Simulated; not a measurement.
Rows from a G0W0 calculation on NaNbO3 (Lueshite) (G0W0 on LDA, plane waves, PAW; 4×4×4 mesh, 219 empty bands, screening to 138 eV), in eV. Spin-orbit coupling is left out.

The database entry behind the starting cell is an old determination (1925), so it need not match the best structure at ambient conditions.

| row | k | band | start | Σx | Σc at the solution | Vxc |
| --- | --- | --- | --- | --- | --- | --- |
| A | Γ | v1 | 6.655 | -26.877 | 4.588 | -22.009 |
| B | Γ | c1 | 9.060 | -12.683 | -5.007 | -18.745 |
| C | (-0.500, -0.500, -0.500) | c1 | 13.240 | -14.587 | -6.590 | -22.302 |
| D | (-0.500, -0.500, -0.500) | v1 | 7.404 | -26.067 | 4.569 | -21.248 |

Q: Work out each quasiparticle level and how far it moved.

The quasiparticle equation reads E = start + Σx + Σc(E) − Vxc.

| row | E (eV) | shift (eV) |
| --- | --- | --- |
| A | 6.375 | −0.281 |
| B | 10.116 | +1.055 |
| C | 14.366 | +1.125 |
| D | 7.154 | −0.250 |

Limits: not at the basis limit; no spin-orbit coupling; coarse k mesh.

Wall times in the study that this comes from, which may hold more runs than are used here (NaNbO3, 5 atoms), on shared hosts:

| run | level | k-mesh | cutoff | empty bands | screening cutoff | frequencies | hardware | runs | wall time |
| --- | --- | --- | --- | --- | --- | --- | --- | --- | --- |
| SCF and bands | LDA | 6×6×6 | 420 eV | – | – | – | 1 × NVIDIA H100 80GB HBM3 (shared by up to 6 runs) with 3 threads of AMD EPYC 7R13 (Zen 3) | 1 | 17 s |
| G0W0 | LDA | 4×4×4 | 420 eV | 62 to 472 | 60 eV to 230 eV | contour deformation; plasmon pole | 1 × NVIDIA H100 80GB HBM3 (shared by up to 6 runs) with 3 threads of AMD EPYC 7R13 (Zen 3) | 6 | 15 to 30 s each |
| SCF and bands | HSE06 | 4×4×4 | 420 eV | – | – | – | 1 × NVIDIA H100 80GB HBM3 (shared by up to 6 runs) with 3 threads of AMD EPYC 7R13 (Zen 3) | 1 | 25 s |
| SCF and bands | r2SCAN | 6×6×6 | 500 eV | – | – | – | 1 × NVIDIA H100 80GB HBM3 (shared by up to 6 runs) with 3 threads of AMD EPYC 7R13 (Zen 3) | 1 | 13 s |
| SCF and bands | LDA, spin-orbit | 6×6×6 | 420 eV | – | – | – | 1 × NVIDIA H100 80GB HBM3 (shared by up to 6 runs) with 3 threads of AMD EPYC 7R13 (Zen 3) | 1 | 10 s |
| G0W0 | HSE06 | 4×4×4 | 420 eV | 472 | 230 eV | contour deformation | 1 × NVIDIA H100 80GB HBM3 (shared by up to 6 runs) with 3 threads of AMD EPYC 7R13 (Zen 3) | 1 | 46 s |
| SCF and optical response | LDA | 6×6×6 | 420 eV | – | – | – | 1 × NVIDIA H100 80GB HBM3 (shared by up to 6 runs) with 3 threads of AMD EPYC 7R13 (Zen 3) | 1 | 22 s |
| dielectric response | LDA | 6×6×6 | 420 eV | – | – | – | 1 × NVIDIA H100 80GB HBM3 (shared by up to 6 runs) with 3 threads of AMD EPYC 7R13 (Zen 3) | 1 | 40 s |
| SCF and bands | PBE0 | 4×4×4 | 420 eV | – | – | – | 1 × NVIDIA H100 80GB HBM3 (shared by up to 6 runs) with 3 threads of AMD EPYC 7R13 (Zen 3) | 1 | 17 s |
| G0W0 | PBE0 | 4×4×4 | 420 eV | 472 | 230 eV | contour deformation | 1 × NVIDIA H100 80GB HBM3 (shared by up to 6 runs) with 3 threads of AMD EPYC 7R13 (Zen 3) | 1 | 41 s |
| G0W0 | LDA | 4×4×4 | 930 eV | 699 | 299 eV | contour deformation | 1 × NVIDIA H100 80GB HBM3 (shared by up to 6 runs) with 2 threads of AMD EPYC 7R13 (Zen 3) | 1 | 22 s |

[Runs of the session that timed out or met a known fault of the program may be left out.]

[Cells called generated may have been cut or substituted from an entry of the Crystallography Open Database or the Materials Project.]

[Hosts, paths, dates, database ids (printed as entryN), source tags and the programs' standing remarks are cut or masked in the printed files.]
